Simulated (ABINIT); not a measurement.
**ZnSe (Stilleite): a self-consistent loop beyond G0W0, cycle by cycle**

Wanted: G0W0 and self-consistent gaps of ZnSe (Stilleite), with the cost of the cycles.

Program: ABINIT 10.8.3. Level of theory: PBE and many-body steps on it, plane waves. Results are calculated unless marked as measured.

**What was measured.**

- Gap 2.695 ± 0.003 eV: excitonic gap from free-exciton PL, not corrected for exciton binding; photoluminescence; 300 K; bulk crystal (Bridgman-grown crystal, polished and etched) (“Alloy Disordering Effects on the Thermal Conductivity and Energy Gap Temperature Dependence of Cd1−xZnxSe Ternary Crystals Grown by the Bridgman Method”, 2023, pmc:10253836).

**1. Starting point**

The structure is cubic, space group F-43m (No. 216). The conventional cell has a = 5.668 Å, b = 5.668 Å, c = 5.668 Å, α = 90.00°, β = 90.00°, γ = 90.00°. Nearest to Zn lie 4 Se at 2.45 Å. Nearest to Se lie 4 Zn at 2.45 Å. Farther neighbours and most contacts between anions are not listed.

The cell and positions come from the Crystallography Open Database and are kept as given unless a step says otherwise.

**2. Empty states on the mesh, 4×4×4 mesh, 149 bands**

This step: ABINIT 10.8.3; DFT, PBE, plane waves, norm-conserving pseudopotentials.

The sums over transitions need many empty states on a uniform mesh; this step solves for them.

The input, run.abi:

```
acell 3*1.0 Angstrom
rprim 
  -0.000000000000 2.833800000000 2.833800000000
  2.833800000000 0.000000000000 2.833800000000
  2.833800000000 2.833800000000 -0.000000000000
ntypat 2
znucl 30 34
natom 2
typat 1 2
xred 
  0.000000000000 0.000000000000 0.000000000000
  0.250000000000 0.250000000000 0.250000000000
pp_dirpath "pseudos"
pseudos "Zn.upf, Se.upf"
ecut 48
ngkpt 4 4 4
nshiftk 1
shiftk 0 0 0
kptopt 1
chksymbreak 0
irdden 1
istwfk *1
nband 149
prtvol 0
optdriver 6
gwr_task "HDIAGO"
paral_kgb 0
occopt 1
indata_prefix "in"
outdata_prefix "out"
tmpdata_prefix "tmp"
```

Run with:

```
$ OMP_NUM_THREADS=1 mpirun -n 8 abinit run.abi > log
```

Output:

```text
.Version 10.8.3 of ABINIT. v10.8.2 released Aug 2026.

 Symmetries : space group F-4 3 m (#216); Bravais cF (face-center cubic)
[... echo of the input left out ...]
== DATASET  1 ==================================================================
-   mpi_nproc: 8, omp_nthreads: 1 (-1 if OMP is not activated)

--- !DatasetInfo
iteration_state: {dtset: 1, }
dimensions: {natom: 2, nkpt: 8, mband: 149, nsppol: 1, nspinor: 1, nspden: 1, mpw: 4910, }
cutoff_energies: {ecut:  48.0, pawecutdg:  -1.0, }
[...]
Direct band gap semiconductor
 Fundamental gap:     1.289 (eV)
   VBM:     4.164 (eV) at k: [ 0.0000E+00,  0.0000E+00,  0.0000E+00]
   CBM:     5.453 (eV) at k: [ 0.0000E+00,  0.0000E+00,  0.0000E+00]
 Direct gap:         1.289 (eV) at k: [ 0.0000E+00,  0.0000E+00,  0.0000E+00]

== END DATASET(S) ==============================================================
================================================================================

 -outvars: echo values of variables after computation  --------
           etotal      0.0000000000E+00
            nband         149
             nkpt           8
          spgroup         216
 [... the other variables as echoed above ...]

 Calculation completed.
```

Run time: 96 s. Hardware: 8 MPI ranks of Intel Xeon Platinum 8488C (Sapphire Rapids), shared host; peak memory 11 GiB; 13 min of CPU time.

Numbers from this step:

```yaml
gap: 1.289 eV
k_of_the_valence_top: 0, 0, 0
k_of_the_conduction_bottom: 0, 0, 0
least_direct_gap: 1.289 eV
k_points_computed: 8
lowest_point_of_the_top_converged_band_above_the_valence_top: 98.7492 eV
```

On this mesh the gap is 1.289 eV.

The density comes from a self-consistent run that is not shown.

**3. Screening, 4×4×4 mesh, 141 bands, screening to 163.3 eV**

The RPA dielectric matrix is built and inverted for each q.

This step: RPA screening on PBE, plane waves, norm-conserving pseudopotentials.

run.abi: that of step 2 with these lines changed.

```diff
@@ -20,10 +20,11 @@
 chksymbreak 0
-irdden 1
 istwfk *1
-nband 149
-prtvol 0
-optdriver 6
-gwr_task "HDIAGO"
-paral_kgb 0
 occopt 1
+irdwfk 1
+optdriver 3
+nband 141
+ecuteps 6
+inclvkb 2
+awtr 1
+symchi 1
 indata_prefix "in"
```

Output:

```text
.Version 10.8.3 of ABINIT. v10.8.2 released Aug 2026.

 Symmetries : space group F-4 3 m (#216); Bravais cF (face-center cubic)
[... echo of the input left out ...]
== DATASET  1 ==================================================================
-   mpi_nproc: 8, omp_nthreads: 1 (-1 if OMP is not activated)

--- !DatasetInfo
iteration_state: {dtset: 1, }
dimensions: {natom: 2, nkpt: 8, mband: 141, nsppol: 1, nspinor: 1, nspden: 1, mpw: 4910, }
cutoff_energies: {ecut:  48.0, pawecutdg:  -1.0, }
electrons: {nelect:   4.40000000E+01, charge:   0.00000000E+00, occopt:   1.00000000E+00, tsmear:   1.00000000E-02, }

 SCREENING: Calculation of the susceptibility and dielectric matrices

 Based on a program developped by R.W. Godby, V. Olevano, G. Onida, and L. Reining.
 Incorporated in ABINIT by V. Olevano, G.-M. Rignanese, and M. Torrent.
.Using double precision arithmetic ; gwpc =  8

[... cell and pseudopotentials left out ...]
--------------------------------------------------------------------------------

 ==== K-mesh for the wavefunctions ====
 Number of points in the irreducible wedge :     8
[... list of points left out ...]
 Together with 24 symmetry operations and time-reversal symmetry
 yields    64 points in the full Brillouin Zone.

 ==== Q-mesh for the screening function ====
 Number of points in the irreducible wedge :     8
[... list of points left out ...]
 Together with 24 symmetry operations and time-reversal symmetry
 yields    64 points in the full Brillouin Zone.

 setmesh: FFT mesh size selected  =    32x   32x   32
          total number of points  =        32768

 vcoul_init : cutoff-mode = AUXILIARY_FUNCTION
 q-points for optical limit:   1
     1)      0.000010    0.000020    0.000030

- screening: taking advantage of time-reversal symmetry
- Maximum band index for partially occupied states nbvw = 22
- Remaining bands to be divided among processors   nbcw = 119
- Number of bands treated by each node ~14

 Number of electrons calculated from density =   44.0000; Expected =   44.0000
 average of density, n =  0.143258
 r_s =    1.1856
 omega_plasma =   36.5103 [eV]

 calculating chi0 at frequencies [eV] :
  1    0.000000E+00    0.000000E+00
  2    0.000000E+00    3.651025E+01

--------------------------------------------------------------------------------
  q-point number  1        q = ( 0.000000, 0.000000, 0.000000) [r.l.u.]
--------------------------------------------------------------------------------
[... chi0 elements left out ...]
 For q-point:  0.000010 0.000020 0.000030
  dielectric constant =  13.5342
  dielectric constant without local fields =  14.4770

  Average fulfillment of the sum rule on Im[epsilon] for q-point    1 :     41.65  [%]
[... wings left out ...]
  q-point number  2        q = ( 0.250000, 0.000000, 0.000000) [r.l.u.]
--------------------------------------------------------------------------------
[... chi0 elements left out ...]
  Average fulfillment of the sum rule on Im[epsilon] for q-point    2 :     48.60  [%]

 [... 6 further q-points ...]
```

Wall time 45 s (8 MPI ranks); peak memory 2.1 GiB.

Numbers from this step:

| Item | Value |
| --- | --- |
| ε∞ with local fields, on this mesh, along the program's q direction | 13.53 |
| the same without local fields | 14.48 |
| plasma frequency | 36.51 eV |
| plane waves in the screening matrix | 181 |

Local fields lower ε∞ by 7 %. On a Γ-centred mesh this coarse the value itself is usually too large, while a short band sum pulls it down.

**4. G0W0**

The self-energy is evaluated for the states that the input lists, and the levels follow from it, in one-shot runs by the linearised quasiparticle equation.

This step: G0W0 on PBE, plane waves, norm-conserving pseudopotentials.

run.abi: that of step 3 with these lines changed.

```diff
@@ -23,8 +23,15 @@
 irdwfk 1
-optdriver 3
+optdriver 4
 nband 141
+gwcalctyp 0
+ecutsigx 48
+symsigma 1
+nkptgw 1
+kptgw 
+  0.0000000000 0.0000000000 0.0000000000
+bdgw 
+  20 26
 ecuteps 6
-inclvkb 2
-awtr 1
-symchi 1
+irdscr 1
+ppmodel 1
 indata_prefix "in"
```

Output:

```text
.Version 10.8.3 of ABINIT. v10.8.2 released Aug 2026.

 Symmetries : space group F-4 3 m (#216); Bravais cF (face-center cubic)
[... echo of the input left out ...]
== DATASET  1 ==================================================================
-   mpi_nproc: 8, omp_nthreads: 1 (-1 if OMP is not activated)

--- !DatasetInfo
iteration_state: {dtset: 1, }
dimensions: {natom: 2, nkpt: 8, mband: 141, nsppol: 1, nspinor: 1, nspden: 1, mpw: 4910, }
cutoff_energies: {ecut:  48.0, pawecutdg:  -1.0, }
electrons: {nelect:   4.40000000E+01, charge:   0.00000000E+00, occopt:   1.00000000E+00, tsmear:   1.00000000E-02, }

 SIGMA: Calculation of the GW corrections

 Based on a program developped by R.W. Godby, V. Olevano, G. Onida, and L. Reining.
 Incorporated in ABINIT by V. Olevano, G.-M. Rignanese, and M. Torrent.
.Using double precision arithmetic ; gwpc =  8

[... cell and pseudopotentials left out ...]
--------------------------------------------------------------------------------

 ==== K-mesh for the wavefunctions ====
 Number of points in the irreducible wedge :     8
[... list of points left out ...]
 Together with 24 symmetry operations and time-reversal symmetry
 yields    64 points in the full Brillouin Zone.

 ==== Q-mesh for screening function ====
 Number of points in the irreducible wedge :     8
[... list of points left out ...]
 Together with 24 symmetry operations and time-reversal symmetry
 yields    64 points in the full Brillouin Zone.

 vcoul_init : cutoff-mode = AUXILIARY_FUNCTION
 q-points for optical limit:   1
     1)      0.000010    0.000020    0.000030
 setmesh: FFT mesh size selected  =    48x   48x   48
          total number of points  =       110592

 Number of electrons calculated from density =   44.0000; Expected =   44.0000
 average of density, n =  0.143258
 r_s =    1.1856
 omega_plasma =   36.5103 [eV]

 === KS Band Gaps ===
  >>>> For spin  1
   Minimum direct gap =   1.2885 [eV], located at k-point      :   0.0000  0.0000  0.0000
   Fundamental gap    =   1.2885 [eV], Top of valence bands at :   0.0000  0.0000  0.0000
                                       Bottom of conduction at :   0.0000  0.0000  0.0000
 SIGMA fundamental parameters:
 PLASMON POLE MODEL  1
 number of plane-waves for SigmaX                 4909
 number of plane-waves for SigmaC and W            181
 number of plane-waves for wavefunctions          4909
 number of bands                                   141
 number of independent spin polarizations            1
 number of spinorial components                      1
 number of k-points in IBZ                           8
 number of q-points in IBZ                           8
 number of symmetry operations                      24
 number of k-points in BZ                           64
 number of q-points in BZ                           64
 number of frequencies for dSigma/dE                 9
 frequency step for dSigma/dE [eV]                0.25
 number of omega for Sigma on real axis              0
 max omega for Sigma on real axis  [eV]           0.00
 zcut for avoiding poles [eV]                     0.10

 EPSILON^-1 parameters (SCR file):
 dimension of the eps^-1 matrix on file            181
 dimension of the eps^-1 matrix used               181
 number of plane-waves for wavefunctions          4909
 number of bands                                   141
 number of q-points in IBZ                           8
 number of frequencies                               2
 number of real frequencies                          1
 number of imag frequencies                          1

 matrix elements of self-energy operator (all in [eV])

 Perturbative Calculation

--- !SelfEnergy_ee
iteration_state: {dtset: 1, }
kpoint     : [   0.000,    0.000,    0.000, ]
spin       : 1
KS_gap     :    1.289
QP_gap     :    2.008
Delta_QP_KS:    0.720
data: !SigmaeeData |
     Band     E0 <VxcDFT>   SigX SigC(E0)      Z dSigC/dE  Sig(E)    E-E0       E
       20   4.164 -17.093 -19.827   1.971   0.801  -0.248 -17.704  -0.611   3.553
       21   4.164 -17.093 -19.827   1.971   0.801  -0.248 -17.704  -0.611   3.553
       22   4.164 -17.093 -19.827   1.971   0.801  -0.248 -17.704  -0.611   3.553
       23   5.453 -12.787  -8.817  -3.837   0.818  -0.223 -12.679   0.109   5.562
       24   9.979 -11.028  -6.246  -4.424   0.818  -0.223 -10.735   0.293  10.272
       25   9.979 -11.028  -6.246  -4.424   0.818  -0.223 -10.735   0.293  10.272
       26   9.979 -11.028  -6.246  -4.424   0.818  -0.223 -10.735   0.293  10.272

== END DATASET(S) ==============================================================
================================================================================

 -outvars: echo values of variables after computation  --------
           etotal      0.0000000000E+00
            nband         141
             nkpt           8
          spgroup         216
 [... the other variables as echoed above ...]

 Calculation completed.
```

It took 5.5 s on 8 MPI ranks; peak memory 1.3 GiB; 40 s of CPU time.

This step gave:

* G0W0 gap on the points computed: 2.009 eV
* starting gap on the mesh: 1.289 eV
* k of the valence top: 0, 0, 0
* k of the conduction bottom: 0, 0, 0
* Z at the valence top: 0.801
* Z at the conduction bottom: 0.818
* least direct G0W0 gap on the computed points: 2.009 eV

The gap on the mesh goes from 1.29 eV to 2.01 eV, a correction of +0.72 eV.

**5. evGW0, cycle 1**

This step: evGW0 on PBE, plane waves, norm-conserving pseudopotentials.

run.abi: that of step 4 with these lines changed.

```diff
@@ -25,10 +25,24 @@
 nband 141
-gwcalctyp 0
+gwcalctyp 10
 ecutsigx 48
 symsigma 1
-nkptgw 1
+nkptgw 8
 kptgw 
   0.0000000000 0.0000000000 0.0000000000
+  0.2500000000 0.0000000000 0.0000000000
+  0.5000000000 0.0000000000 0.0000000000
+  0.2500000000 0.2500000000 0.0000000000
+  0.5000000000 0.2500000000 0.0000000000
+  -0.2500000000 0.2500000000 0.0000000000
+  0.5000000000 0.5000000000 0.0000000000
+  -0.2500000000 0.5000000000 0.2500000000
 bdgw 
-  20 26
+  15 32
+  15 32
+  15 32
+  15 32
+  15 32
+  15 32
+  15 32
+  15 32
 ecuteps 6
```

Output:

```text
.Version 10.8.3 of ABINIT. v10.8.2 released Aug 2026.

 Symmetries : space group F-4 3 m (#216); Bravais cF (face-center cubic)
[... echo of the input left out ...]
== DATASET  1 ==================================================================
-   mpi_nproc: 8, omp_nthreads: 1 (-1 if OMP is not activated)

--- !DatasetInfo
iteration_state: {dtset: 1, }
dimensions: {natom: 2, nkpt: 8, mband: 141, nsppol: 1, nspinor: 1, nspden: 1, mpw: 4910, }
cutoff_energies: {ecut:  48.0, pawecutdg:  -1.0, }
electrons: {nelect:   4.40000000E+01, charge:   0.00000000E+00, occopt:   1.00000000E+00, tsmear:   1.00000000E-02, }

 SIGMA: Calculation of the GW corrections

 Based on a program developped by R.W. Godby, V. Olevano, G. Onida, and L. Reining.
 Incorporated in ABINIT by V. Olevano, G.-M. Rignanese, and M. Torrent.
.Using double precision arithmetic ; gwpc =  8

[... cell and pseudopotentials left out ...]
--------------------------------------------------------------------------------

 ==== K-mesh for the wavefunctions ====
 Number of points in the irreducible wedge :     8
[... list of points left out ...]
 Together with 24 symmetry operations and time-reversal symmetry
 yields    64 points in the full Brillouin Zone.

 ==== Q-mesh for screening function ====
 Number of points in the irreducible wedge :     8
[... list of points left out ...]
 Together with 24 symmetry operations and time-reversal symmetry
 yields    64 points in the full Brillouin Zone.

 vcoul_init : cutoff-mode = AUXILIARY_FUNCTION
 q-points for optical limit:   1
     1)      0.000010    0.000020    0.000030
 setmesh: FFT mesh size selected  =    48x   48x   48
          total number of points  =       110592

 Number of electrons calculated from density =   44.0000; Expected =   44.0000
[...]
spin       : 1
KS_gap     :    5.173
QP_gap     :    6.006
Delta_QP_KS:    0.833
data: !SigmaeeData |
     Band     E_DFT   <VxcDFT>   E(N-1)  <Hhartree>   SigX  SigC[E(N-1)]    Z     dSigC/dE  Sig[E(N)]  DeltaE  E(N)_pert E(N)_diago
[...]
--- !SelfEnergy_ee
iteration_state: {dtset: 1, }
kpoint     : [  -0.250,    0.500,    0.250, ]
spin       : 1
KS_gap     :    8.144
QP_gap     :    9.168
Delta_QP_KS:    1.025
data: !SigmaeeData |
     Band     E_DFT   <VxcDFT>   E(N-1)  <Hhartree>   SigX  SigC[E(N-1)]    Z     dSigC/dE  Sig[E(N)]  DeltaE  E(N)_pert E(N)_diago
[...]
31    21.897    -9.088    21.897    30.986    -3.141    -5.888     0.779    -0.284    -9.042     0.046    21.944    21.957
       32    23.569    -8.791    23.569    32.360    -2.689    -6.298     0.756    -0.322    -8.939    -0.148    23.421    23.373

 New Fermi energy :        1.651398E-01 Ha ,    4.493682E+00 eV

 === QP Band Gaps ===
  >>>> For spin  1
   Minimum direct gap =   2.1844 [eV], located at k-point      :   0.0000  0.0000  0.0000
   Fundamental gap    =   2.1844 [eV], Top of valence bands at :   0.0000  0.0000  0.0000
                                       Bottom of conduction at :   0.0000  0.0000  0.0000

 writing QP data on file : out_QPS

 Convergence of QP corrections
 >>>>> For spin  1 <<<<<
.  kptgw no:  1; Maximum DeltaE = (   0.000   0.000) for band index:  5
.  kptgw no:  2; Maximum DeltaE = (  -1.287   0.000) for band index:  1
.  kptgw no:  3; Maximum DeltaE = (  -1.285  -0.001) for band index:  1
[...]
.  kptgw no:  7; Maximum DeltaE = (  -1.266  -0.001) for band index:  1
.  kptgw no:  8; Maximum DeltaE = (  -1.239  -0.000) for band index:  1

== END DATASET(S) ==============================================================
================================================================================

 -outvars: echo values of variables after computation  --------
           etotal      0.0000000000E+00
            nband         141
             nkpt           8
          spgroup         216
 [... the other variables as echoed above ...]

 Calculation completed.
```

Run time: 2.1 min. Hardware: 8 MPI ranks; peak memory 3.7 GiB; 17 min of CPU time.

Numbers from this step:

```
quasiparticle gap on the mesh                         : 2.185 eV
gap of the density functional on the mesh             : 1.289 eV
k of the valence top                                  : 0, 0, 0
k of the conduction bottom                            : 0, 0, 0
Z at the valence top                                  : 0.801
Z at the conduction bottom                            : 0.818
least direct quasiparticle gap on the computed points : 2.185 eV
```

Against G0W0 in ABINIT (4×4×4 mesh, 141 bands, screening to 163.3 eV, Godby-Needs plasmon pole), the gap moves by +0.176 eV. This first cycle still uses the starting levels; it takes the full correction, at all points of the mesh, and its linearised value is 2.009 eV.

**6. evGW0, cycle 2**

The corrected levels of the last cycle go back in.

run.abi: that of step 5 with these lines changed.

```diff
@@ -50,2 +50,3 @@
 ppmodel 1
+irdqps 1
 indata_prefix "in"
```

Output:

```text
.Version 10.8.3 of ABINIT. v10.8.2 released Aug 2026.

 Symmetries : space group F-4 3 m (#216); Bravais cF (face-center cubic)
[... echo of the input left out ...]
== DATASET  1 ==================================================================
-   mpi_nproc: 8, omp_nthreads: 1 (-1 if OMP is not activated)

--- !DatasetInfo
iteration_state: {dtset: 1, }
dimensions: {natom: 2, nkpt: 8, mband: 141, nsppol: 1, nspinor: 1, nspden: 1, mpw: 4910, }
cutoff_energies: {ecut:  48.0, pawecutdg:  -1.0, }
[...]
.  kptgw no:  3; Maximum DeltaE = (  -0.040   0.003) for band index:  6
[...]
.  kptgw no:  7; Maximum DeltaE = (   0.037  -0.002) for band index: 17
.  kptgw no:  8; Maximum DeltaE = (   0.061   0.000) for band index:  3

== END DATASET(S) ==============================================================
================================================================================

 -outvars: echo values of variables after computation  --------
           etotal      0.0000000000E+00
            nband         141
             nkpt           8
          spgroup         216
 [... the other variables as echoed above ...]

 Calculation completed.
```

Run time: 2.1 min. Hardware: 8 MPI ranks; peak memory 3.7 GiB; 17 min of CPU time.

Numbers from this step:

* quasiparticle gap on the mesh: 2.122 eV
* gap of the density functional on the mesh: 1.289 eV
* k of the valence top: 0, 0, 0
* k of the conduction bottom: 0, 0, 0
* least direct quasiparticle gap on the computed points: 2.122 eV

Against the cycle before, the gap moves by −0.063 eV.

(Part 1 of 3 ends here.)

[Paths, hosts, dates, memory and timing lines, banners, echoed tables and standing remarks are left out of the program output.]

[Logs are printed without paths, hosts, clocks, repeated set-up lines and the standing remarks that a program may print on its own settings, such as how far it seeks lower states.]

[Runs of the session that timed out or met a known fault of the program may be left out.]

[Hosts, paths, dates, database ids (printed as entryN), source tags and the programs' standing remarks are cut or masked in the printed files.]

[G0W0 gaps are taken among the corrected bands and points alone; a level outside them can change the order at an edge.]

[Where the unnamed code stands beside ABINIT at settings called matched, ABINIT's density can come from a denser mesh and the files from another edition; pairs whose starting gaps differed by over 0.03 eV were left out, so agreement reads better than it is.]
